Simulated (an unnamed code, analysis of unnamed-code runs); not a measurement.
# A defect in a sheet: V_Cl (site 2) in monolayer YCl3, part 2 of 2

Question: what does V_Cl (site 2) cost in monolayer YCl3, which spin state does it take, and where do its states lie against the vacuum level? Model: a cell of 32 host atoms with 1 Cl taken out, with vacuum above and below.

unnamed code; plane-wave PAW DFT, PBE; supercells relaxed in a periodic cell with vacuum, the primitive cell and the final single points with the Coulomb interaction cut along the normal.

So far. Step 4 (Band edges against the vacuum level): No search for the edges ended, so they are those of this mesh alone, and the true gap can be smaller. The valence top lies 8.39 eV and the conduction bottom 3.26 eV below the vacuum level: a gap of 5.13 eV.

## Step 5: Relaxing the neutral defect

Level of this step: plane-wave PAW DFT, PBE, fully periodic cell with vacuum; relaxation of a defect in a monolayer at fixed charge, a uniform background where charged; PAW set soft_1 (unnamed code).

Atoms start from random displacements, so no symmetry is imposed. The relaxation runs in a plain periodic cell, 17 Å high against 33 Å with the cut-off, with 14 Å between the perfect sheet and its image; that is cheaper, but a defect with a dipole feels the field of its images there. The electron count is odd, and the moment is held at 1 μB.

Input file q0_M1.relax/input.yaml:

```yaml
crystal:
  lattice:
    - [13.96059212, -0.01668892, 0.0]
    - [-6.95462082, 12.10502624, 0.0]
    - [0.0, 0.0, 17.0]
  atoms:
    - { symbol: "Y", position: [0.35231548, 0.01906152, 0.5] }
    - { symbol: "Y", position: [0.01906152, 0.35231548, 0.5] }
    - { symbol: Cl, position: [-0.0020603, -0.0020603, 0.58817429] }
    - { symbol: Cl, position: [0.18576844, 0.3733288, 0.58812917] }
    - { symbol: Cl, position: [0.3733288, 0.18576844, 0.58812917] }
    - { symbol: Cl, position: [0.3734373, 0.3734373, 0.41182571] }
    - { symbol: Cl, position: [-0.0019518, 0.18560856, 0.41187083] }
    - { symbol: Cl, position: [0.18560856, -0.0019518, 0.41187083] }
    - { symbol: "Y", position: [0.35231548, 0.51906152, 0.5] }
    - { symbol: "Y", position: [0.01906152, 0.85231548, 0.5] }
    - { symbol: Cl, position: [-0.0020603, 0.4979397, 0.58817429] }
    - { symbol: Cl, position: [0.18576844, 0.8733288, 0.58812917] }
    - { symbol: Cl, position: [0.3733288, 0.68576844, 0.58812917] }
    - { symbol: Cl, position: [0.3734373, 0.8734373, 0.41182571] }
    - { symbol: Cl, position: [-0.0019518, 0.68560856, 0.41187083] }
    - { symbol: Cl, position: [0.18560856, 0.4980482, 0.41187083] }
    - { symbol: "Y", position: [0.85231548, 0.01906152, 0.5] }
    - { symbol: "Y", position: [0.51906152, 0.35231548, 0.5] }
    - { symbol: Cl, position: [0.4979397, -0.0020603, 0.58817429] }
    - { symbol: Cl, position: [0.68576844, 0.3733288, 0.58812917] }
    - { symbol: Cl, position: [0.8733288, 0.18576844, 0.58812917] }
    - { symbol: Cl, position: [0.8734373, 0.3734373, 0.41182571] }
    - { symbol: Cl, position: [0.4980482, 0.18560856, 0.41187083] }
    - { symbol: Cl, position: [0.68560856, -0.0019518, 0.41187083] }
    - { symbol: "Y", position: [0.85231548, 0.51906152, 0.5] }
    - { symbol: "Y", position: [0.51906152, 0.85231548, 0.5] }
    - { symbol: Cl, position: [0.4979397, 0.4979397, 0.58817429] }
    - { symbol: Cl, position: [0.68576844, 0.8733288, 0.58812917] }
    - { symbol: Cl, position: [0.8733288, 0.68576844, 0.58812917] }
    - { symbol: Cl, position: [0.8734373, 0.8734373, 0.41182571] }
    - { symbol: Cl, position: [0.68560856, 0.4980482, 0.41187083] }
basis:
  ecutwfc: 420
  xc_grid: 2
hamiltonian:
  xc: pbe
  pseudopotentials: { kind: paw, paw: { folder: soft_1 } }
kpoints:
  mp_grid: { grid: [2, 2, 1] }
magnetization:
  spin_polarized: true
  initial_magnetization: 1
  spin_locking: { lock_magnetization: hard }
scf:
  occupations: { method: fixed }
  max_iter: 100
output:
  forces: true
relax:
  f_tol: 0.02
  max_steps: 80
  random_displacement: { amplitude: 0.08, seed: 137 }
```

Run with:

```bash
> dft run input.yaml --threads 32 --pin off --max-ram 84787MiB --backend cuda --events-out ev --progress --plain --runs-dir out --max-vram 78GiB
```

Numbers of over 12 decimals in the logs are rounded to 6 here.

Output:

```text
[... repeated set-up lines and file paths are left out, and long positions are rounded to six places ...]
[...]
Crystal: 31 atoms, lattice volume = 2870.914 Å³
Basis set: ecut = 420 eV, 56207 PW (Γ), exchange–correlation on 192×192×240 points (8 copies of the dense FFT grid, shifted against one another)
Bands: 156, of which v1, the nominal top of the filled ones, is band 125 counted from 1 (124 counted from 0)
Symmetry: 1 space group operations
k-points: 4
[...]
Starting moments: Σ|m| = 1 μB on 31 of 31 sites
[...]
SCF iter   1: F=—  HF=-55691.842918 eV  |F-HF|=—  |Δ(HF+E_count)|=         —  Δρ=9.38e-3 (↑8.79e-3 ↓9.38e-3)  dr2=1.65e1  dr2_m=5.19e-2  M=1.000 μB ∫|m|=1.021 μB  β_m=0.30  ethr=3.10e-3  ⟨swp⟩=6.0  Hψ=4838  notcnv=0  defer=192
[...]
spin=Collinear: Resta preconditioning applied to the charge; magnetization (m = ρ↑ − ρ↓) channel mixes plain (no charge-response kernel on spin).
SCF iter   2: F=—  HF=-55688.112121 eV  |F-HF|=—  |Δ(HF+E_count)|=    3.73e0  Δρ=5.44e-3 (↑5.17e-3 ↓5.44e-3)  dr2=4.83e0  dr2_m=3.29e-2  M=1.000 μB ∫|m|=1.024 μB  β_m=0.47  ethr=3.10e-3  ⟨swp⟩=3.0  Hψ=1997  notcnv=0  defer=205
[...]
SCF iter   9: F=-55687.449475 eV  HF=-55687.449476 eV  |F-HF|=1.01e-7  |Δ(HF+E_count)|=   1.16e-6  Δρ=1.40e-6 (↑1.40e-6 ↓1.03e-6)  dr2=3.45e-7  dr2_m=5.56e-9  M=1.000 μB ∫|m|=1.035 μB  ethr=6.66e-10  ⟨swp⟩=3.6  Hψ=2969  notcnv=0
SCF 1 converged in 9 iterations: F = -55687.449475 eV  dr2 = 3.45e-7
[...]
relax step   1: F+E_penalty+E_count = -55687.44947549 eV  Δ(F+E_penalty+E_count) = +0.000e0 eV  max|allowed force component| = 9.278e-1 eV/Å  Δτ_max = 0.0000 Å  (9 SCF iters, dr2 threshold 1.00e-5 eV, accepted)
[...]
relax step   2: F+E_penalty+E_count = -55687.76759693 eV  Δ(F+E_penalty+E_count) = -3.181e-1 eV  max|allowed force component| = 4.389e-1 eV/Å  Δτ_max = 0.1927 Å  (6 SCF iters, dr2 threshold 5.38e-5 eV, accepted)
relax step   3: F+E_penalty+E_count = -55687.89276488 eV  Δ(F+E_penalty+E_count) = -1.252e-1 eV  max|allowed force component| = 7.879e-2 eV/Å  Δτ_max = 0.1385 Å  (7 SCF iters, dr2 threshold 1.20e-5 eV, accepted)
relax step   4: F+E_penalty+E_count = -55687.90102112 eV  Δ(F+E_penalty+E_count) = -8.256e-3 eV  max|allowed force component| = 3.078e-2 eV/Å  Δτ_max = 0.1101 Å  (8 SCF iters, accepted)
[...]
relax step   5: F+E_penalty+E_count = -55687.90195706 eV  Δ(F+E_penalty+E_count) = -9.359e-4 eV  max|allowed force component| = 9.607e-3 eV/Å  Δτ_max = 0.0336 Å  (7 SCF iters, accepted)
SCF converged after 7 iterations
[...]
E_paw        = -37681.854860  (= ΣΔE_a)
  E_vpaw       = -365.934970  (= ΣTr[D̂ρ^β])
  E_aug_tail   = 0.002615  (compensation charges beyond the density's cutoff)
  E_ewald      = 13859.095346
  E_smearing   = -0.000000  (= −TS)
  E_closure    = -0.000000  (closes the sum)
  Σ components = -55687.901957   (vs F -55687.901957, Δ=0.00e0)
--- Forces (eV/Å), atoms counted from 1 ---
  atom   1  Y      0.00041875    -0.00165998     0.00171637
  atom   2  Y      0.00079885     0.00254662     0.00198606
  atom   3  Cl     0.00059168     0.00045394    -0.00082381
  atom   4  Cl    -0.00547231    -0.00208187     0.00022611
  atom   5  Cl    -0.00171232    -0.00127692     0.00175290
  atom   6  Cl    -0.00468893     0.00297995     0.00020050
  atom   7  Cl     0.00008923     0.00003238    -0.00037880
  atom   8  Cl    -0.00033545     0.00067672    -0.00219152
  atom   9  Y      0.00960641     0.00492137    -0.00549408
  atom  10  Y     -0.00090524    -0.00435566     0.00404706
  atom  11  Cl     0.00108638    -0.00194079     0.00124212
  atom  12  Cl     0.00119119     0.00164518     0.00039617
  atom  13  Cl     0.00098125    -0.00166699     0.00807703
  atom  14  Cl     0.00201732     0.00497383    -0.00247897
  atom  15  Cl     0.00078118    -0.00106154    -0.00080038
  atom  16  Cl     0.00146457    -0.00568186    -0.00202661
  atom  17  Y     -0.00317956    -0.00736236    -0.00120617
  atom  18  Y     -0.00346432     0.00597766    -0.00086848
  atom  19  Cl    -0.00443024     0.00254501    -0.00052575
  atom  20  Cl     0.00075072    -0.00034952    -0.00011227
  atom  21  Cl    -0.00256459     0.00197489     0.00154876
  atom  22  Cl     0.00039294    -0.00071242    -0.00238041
  atom  23  Cl     0.00018270     0.00032134     0.00051020
  atom  24  Cl    -0.00423714    -0.00048465     0.00130739
  atom  25  Y     -0.00208799     0.00412022     0.00403258
  atom  26  Y      0.00911942    -0.00573450    -0.00582091
  atom  27  Cl     0.00001464    -0.00160839    -0.00098357
  atom  28  Cl     0.00047076     0.00317105    -0.00061403
  atom  29  Cl     0.00197424    -0.00041833    -0.00174023
  atom  30  Cl     0.00069926     0.00319985     0.00117796
  atom  31  Cl     0.00042666    -0.00316316     0.00028984
  max |Σ_I F_I| component: 6.51e-5 eV/Å
--- Relaxed structure (5 steps of the walk, 5 accepted, 0 SCFs on fresh bases) ---
  F+E_penalty+E_count = -55687.90195706 eV   max|allowed force component| = 9.607e-3 eV/Å
  atoms:
    - { symbol: Y, position: [0.353747, 0.020695, 0.500344] }
    - { symbol: Y, position: [0.018967, 0.350935, 0.500217] }
    - { symbol: Cl, position: [-0.004864, -0.002479, 0.585662] }
    - { symbol: Cl, position: [0.182353, 0.374905, 0.592886] }
    - { symbol: Cl, position: [0.370470, 0.190792, 0.583363] }
    - { symbol: Cl, position: [0.388192, 0.401362, 0.409262] }
    - { symbol: Cl, position: [-0.004954, 0.183487, 0.410951] }
    - { symbol: Cl, position: [0.187195, -0.003425, 0.410462] }
    - { symbol: Y, position: [0.353017, 0.527090, 0.510331] }
    - { symbol: Y, position: [0.020249, 0.852794, 0.499158] }
    - { symbol: Cl, position: [-0.006396, 0.493153, 0.589594] }
    - { symbol: Cl, position: [0.186266, 0.878625, 0.589711] }
    - { symbol: Cl, position: [0.372788, 0.685847, 0.605474] }
    - { symbol: Cl, position: [0.370829, 0.867301, 0.417604] }
    - { symbol: Cl, position: [0.001780, 0.685911, 0.412568] }
    - { symbol: Cl, position: [0.189364, 0.504327, 0.417568] }
    - { symbol: Y, position: [0.847367, 0.013875, 0.497073] }
    - { symbol: Y, position: [0.519574, 0.357761, 0.497151] }
    - { symbol: Cl, position: [0.493014, -0.003544, 0.593025] }
    - { symbol: Cl, position: [0.683801, 0.374165, 0.585598] }
    - { symbol: Cl, position: [0.865443, 0.181048, 0.583226] }
    - { symbol: Cl, position: [0.876662, 0.375324, 0.410325] }
    - { symbol: Cl, position: [0.497369, 0.187949, 0.411046] }
    - { symbol: Cl, position: [0.672390, -0.029973, 0.409154] }
    - { symbol: Y, position: [0.853387, 0.519082, 0.499111] }
    - { symbol: Y, position: [0.511731, 0.844414, 0.510298] }
    - { symbol: Cl, position: [0.504340, 0.504360, 0.589462] }
    - { symbol: Cl, position: [0.685778, 0.867110, 0.589348] }
    - { symbol: Cl, position: [0.874074, 0.685967, 0.586944] }
    - { symbol: Cl, position: [0.874660, 0.871490, 0.409297] }
    - { symbol: Cl, position: [0.688988, 0.500354, 0.409402] }
```

Wall time 5.8 s (1 × NVIDIA GB200 with 32 threads of Arm Neoverse V2, shared host); peak memory 1.7 GiB.

In the next tables energies count from the displaced start, and moves from the positions in the input.

Relaxation path:

```
step  energy less that of the first step (eV)  largest force component (eV/Å)
   1                                   0.0000                          0.9278
   2                                  -0.3181                          0.4389
   3                                  -0.4433                          0.0788
   4                                  -0.4515                          0.0308
   5                                  -0.4525                          0.0096
```

The atoms that moved most (Å, from the sites as typed, ahead of the random displacement, the mean shift of all atoms taken out):

```
atom      dx      dy      dz  length
Cl24   0.019  -0.341  -0.061   0.347
 Cl6   0.020   0.336  -0.059   0.342
Cl13   0.000  -0.001   0.280   0.280
 Y26  -0.039  -0.097   0.160   0.191
  Y9  -0.038   0.095   0.161   0.191
Cl21  -0.069  -0.059  -0.098   0.134
 Cl5  -0.066   0.059  -0.096   0.131
Cl14   0.015  -0.076   0.083   0.114
```

Final coordinates:

```xyz
31
Lattice="13.9606 -0.0167 0.0000 -6.9546 12.1050 0.0000 0.0000 0.0000 17.0000" Properties=species:S:1:pos:R:3
Y     4.7946    0.2447    8.5058
Y    -2.1758    4.2478    8.5037
Cl   -0.0506   -0.0299    9.9562
Cl   -0.0616    4.5353   10.0791
Cl    3.8451    2.3033    9.9171
Cl    2.6281    4.8520    6.9574
Cl   -1.3452    2.2212    6.9861
Cl    2.6372   -0.0445    6.9778
Y     1.2627    6.3745    8.6756
Y    -5.6481   10.3227    8.4857
Cl   -3.5190    5.9697   10.0230
Cl   -3.5101   10.6327   10.0251
Cl    0.4345    8.2960   10.2930
Cl   -0.8547   10.4925    7.0992
Cl   -4.7454    8.3029    7.0137
Cl   -0.8638    6.1018    7.0987
Y    11.7333    0.1538    8.4502
Y     4.7654    4.3220    8.4515
Cl    6.9073   -0.0511   10.0815
Cl    6.9440    4.5179    9.9552
Cl   10.8229    2.1772    9.9149
Cl    9.6285    4.5286    6.9754
Cl    5.6365    2.2668    6.9879
Cl    9.5954   -0.3740    6.9556
Y     8.3038    6.2692    8.4849
Y     1.2715   10.2131    8.6751
Cl    3.5333    6.0969   10.0208
Cl    3.5435   10.4849   10.0190
Cl    7.4319    8.2891    9.9780
Cl    6.1499   10.5348    6.9581
Cl    6.1390    6.0453    6.9598
```

Neighbours of the ideal centre at the end:

```
atom  distance (Å)
  Y9         2.706
 Y26         2.707
 Cl6         3.468
Cl24         3.470
Cl13         3.728
Cl14         3.754
Cl16         3.755
Cl27         3.968
Cl28         3.970
```

With the common shift of the atoms taken out, the largest displacement is 0.35 Å, and the sheet with its defect is 0.34 Å thicker than the perfect one.

## Step 6: Energies and states on the vacuum scale

Single points with the cut-off give energies without the images along the normal, and levels against the vacuum; the images in the plane remain.

The cell differs from the one that the last finished run ended in (c 17.000 → 33.000 Å).

Input file q0_M1.point.pbe/input.yaml:

```yaml
crystal:
  lattice:
    - [13.96059212, -0.01668892, 0.0]
    - [-6.95462082, 12.10502624, 0.0]
    - [0.0, 0.0, 33.0]
  atoms:
    - { symbol: "Y", position: [0.35374697, 0.02069537, 0.50017696] }
    - { symbol: "Y", position: [0.01896686, 0.3509354, 0.50011157] }
    - { symbol: Cl, position: [-0.00486403, -0.00247874, 0.544129] }
    - { symbol: Cl, position: [0.18235313, 0.37490525, 0.54785041] }
    - { symbol: Cl, position: [0.37046979, 0.19079171, 0.54294454] }
    - { symbol: Cl, position: [0.3881921, 0.40136194, 0.45325624] }
    - { symbol: Cl, position: [-0.00495397, 0.18348687, 0.45412623] }
    - { symbol: Cl, position: [0.18719507, -0.00342471, 0.45387456] }
    - { symbol: "Y", position: [0.35301674, 0.52708954, 0.5053218] }
    - { symbol: "Y", position: [0.0202488, 0.85279399, 0.49956606] }
    - { symbol: Cl, position: [-0.00639585, 0.49315296, 0.54615473] }
    - { symbol: Cl, position: [0.18626565, 0.87862542, 0.54621457] }
    - { symbol: Cl, position: [0.37278754, 0.68584681, 0.55433493] }
    - { symbol: Cl, position: [0.370829, 0.86730125, 0.45755366] }
    - { symbol: Cl, position: [0.00177966, 0.68591073, 0.45495918] }
    - { symbol: Cl, position: [0.1893644, 0.50432693, 0.45753511] }
    - { symbol: "Y", position: [0.84736666, 0.0138749, 0.49849202] }
    - { symbol: "Y", position: [0.51957445, 0.35776084, 0.49853258] }
    - { symbol: Cl, position: [0.49301384, -0.00354374, 0.54792222] }
    - { symbol: Cl, position: [0.68380063, 0.37416516, 0.5440957] }
    - { symbol: Cl, position: [0.86544258, 0.18104794, 0.54287395] }
    - { symbol: Cl, position: [0.87666188, 0.37532362, 0.45380367] }
    - { symbol: Cl, position: [0.49736891, 0.1879495, 0.45417524] }
    - { symbol: Cl, position: [0.67239006, -0.02997322, 0.45320049] }
    - { symbol: "Y", position: [0.85338743, 0.51908247, 0.49954207] }
    - { symbol: "Y", position: [0.51173135, 0.84441441, 0.50530498] }
    - { symbol: Cl, position: [0.50434023, 0.50435955, 0.54608638] }
    - { symbol: Cl, position: [0.68577821, 0.86711044, 0.54602785] }
    - { symbol: Cl, position: [0.87407394, 0.68596725, 0.54478913] }
    - { symbol: Cl, position: [0.87466019, 0.87149004, 0.45327446] }
    - { symbol: Cl, position: [0.68898783, 0.50035432, 0.45332849] }
  periodic: [true, true, false]
basis:
  ecutwfc: 420
  xc_grid: 2
hamiltonian:
  xc: pbe
  pseudopotentials: { kind: paw, paw: { folder: soft_1 } }
kpoints:
  mp_grid: { grid: [2, 2, 1] }
magnetization:
  spin_polarized: true
  initial_magnetization: 1
  spin_locking: { lock_magnetization: hard }
scf:
  occupations: { method: fixed }
  max_iter: 100
output:
  forces: true
  eigenvalues: true
  eigenstates: { localisation: true }
  populations: true
  band_densities: [{ bands: [v1, v1] }, { bands: [c1, c1] }]
  write_density: true
  write_potential: true
  volumetric_format: npy
checkpoint:
  write: "../q0_M1.point.pbe.run"
  compress: false
  write_wavefunctions: false
  write_every: 100000
```

Output:

```text
[...]
Crystal: 31 atoms, lattice volume = 5572.950 Å³
Basis set: ecut = 420 eV, 109077 PW (Γ), exchange–correlation on 192×192×450 points (8 copies of the dense FFT grid, shifted against one another)
Bands: 156, of which v1, the nominal top of the filled ones, is band 125 counted from 1 (124 counted from 0)
[...]
k-points: 4
[...]
SCF iter   2: F=—  HF=-55688.278805 eV  |F-HF|=—  |Δ(HF+E_count)|=    3.90e0  Δρ=3.66e-3 (↑3.52e-3 ↓3.66e-3)  dr2=3.95e0  dr2_m=3.90e-2  M=1.000 μB ∫|m|=1.029 μB  β_m=0.43  ethr=3.10e-3  ⟨swp⟩=3.0  Hψ [...]
[...]
SCF iter  11: F=—  HF=-55687.901806 eV  |F-HF|=—  |Δ(HF+E_count)|=   3.19e-8  Δρ=1.60e-7 (↑1.60e-7 ↓1.29e-7)  dr2=5.74e-9  dr2_m=2.96e-10  M=1.000 μB ∫|m|=1.037 μB  β_m=0.66  ethr=8.47e-12  ⟨swp⟩=11.5 [...]
SCF iter  12: F=-55687.901806 eV  HF=-55687.901806 eV  |F-HF|=2.55e-10  |Δ(HF+E_count)|=   1.80e-9  Δρ=4.25e-8 (↑3.90e-8 ↓4.25e-8)  dr2=4.31e-10  dr2_m=2.35e-11  M=1.000 μB ∫|m|=1.037 μB  ethr=2.31e-1 [...]
SCF 1 converged in 12 iterations: F = -55687.901806 eV  dr2 = 4.31e-10
[...]
SCF converged after 12 iterations
[...]
--- Löwdin populations: 31 sites ---
[...]
spilling = 0.003708 (of n_electrons = 249.000000)
--- Band densities, each state counted as filled ---
[...]
```

It took 9.8 s on 1 × NVIDIA GB200 with 32 threads; peak memory 4.5 GiB.

With the cut-off the largest force on the relaxed structure is 0.011 eV/Å, so the structure stays at rest.

From eigenstates.tsv, first k-point; energies on the run's zero. The participation number counts the atoms that a state is spread over, of 31; bands count from 0.

```
spin  band  energy (eV)  occupation  participation  largest share on  share
down   118       -8.411        1.00           18.1              Cl20   0.10
down   119       -8.407        1.00           12.1              Cl22   0.14
down   120       -8.400        1.00            9.9              Cl15   0.20
down   121       -8.388        1.00           15.2              Cl23   0.12
down   122       -8.381        1.00           14.7              Cl13   0.15
down   123       -8.357        1.00           16.7              Cl14   0.10
down   124       -3.496        0.00            6.4                Y9   0.27
down   125       -3.223        0.00           15.4               Y17   0.12
down   126       -3.179        0.00           10.2               Y25   0.19
down   127       -3.139        0.00           11.9               Y10   0.17
down   128       -3.123        0.00           12.5                Y1   0.12
  up   119       -8.408        1.00           12.0              Cl22   0.14
  up   120       -8.400        1.00            9.7              Cl15   0.20
  up   121       -8.389        1.00           15.2              Cl23   0.12
  up   122       -8.382        1.00           14.9              Cl13   0.15
  up   123       -8.359        1.00           16.6              Cl14   0.10
  up   124       -4.538        1.00            3.4               Y26   0.38
  up   125       -3.351        0.00            8.8                Y9   0.22
  up   126       -3.182        0.00           10.5               Y25   0.19
  up   127       -3.168        0.00           11.1               Y10   0.18
  up   128       -3.156        0.00           11.9               Y26   0.18
  up   129       -3.155        0.00           11.9                Y1   0.14
```

Under PBE at the first k-point of a 2×2×1 Γ-centred mesh, the highest filled state is spin up, spread over 3 of 31 atoms, and the lowest empty one, 1.04 eV above it, is spin down, spread over 6 of 31 atoms.

The largest moments in the atoms' spheres: Y9 0.12, Y26 0.12, Cl13 0.02, Cl4 0.01, Cl19 0.01, Y2 0.00 μB.

Formation energy from total energies, with Cl (Cl2 molecule) as references:

```
total moment (μB)  formation energy (eV)
                1                   4.21
```

At the limits that the elements set: 4.21 eV (Cl-rich) and 1.07 eV (Y-rich); other compounds of these elements are not counted.

Levels in the gap that spread over about a quarter of the atoms at most (wider ones, and those within about 0.1 eV of an edge, are left out):

```
spin  occupation  above the perfect sheet's valence top (eV)  atoms it spreads over
down        0.00                                        4.89                    6.4
  up        1.00                                        3.85                    3.4
```

## Step 7: What came out

| Item | Value |
| --- | --- |
| valence top of the perfect sheet below vacuum | 8.39 eV |
| gap of the perfect sheet (PBE), on this mesh alone | 5.13 eV |
| largest displacement, common shift taken out | 0.35 Å |
| atoms nearest to the centre | Y 2.71, Y 2.71, Cl 3.47, Cl 3.47, Cl 3.73, Cl 3.75, Cl 3.75 Å |
| formation energy, elements as references (PBE) | 4.21 eV |
| moment of the lowest state among those obtained | 1 μB |
| levels over 0.1 eV inside the gap, on about a quarter of the atoms or fewer | 2 |

**Reading.** Under PBE the neutral defect costs 4.21 eV against the perfect sheet and the elements' reference phases, with the moment held at 1 μB, the only one obtained. 2 localised Kohn–Sham levels lie inside the gap, counting those on about a quarter of the atoms or fewer and clear of the band edges; the highest filled one is 3.85 eV above the valence top; the lowest empty one is 0.23 eV below the conduction bottom. Limits: the images lie 14.0 Å apart in the plane; semilocal functionals make the gap too small and spread bound carriers; Kohn–Sham levels are not transition levels, and excitons, strong in sheets, are left out; the binding of the gas molecule that sets a chemical potential is uncorrected; a free-standing sheet, no substrate.

[Logs are printed without paths, hosts, clocks, repeated set-up lines and the standing remarks that a program may print on its own settings, such as how far it seeks lower states.]

[Hosts, paths, dates, database ids (printed as entryN), source tags and the programs' standing remarks are cut or masked in the printed files.]

[Maps of the electrostatic potential energy from the unnamed code leave out the sawtooth potential of an applied field or a dipole correction, so their vacuum need not be flat.]
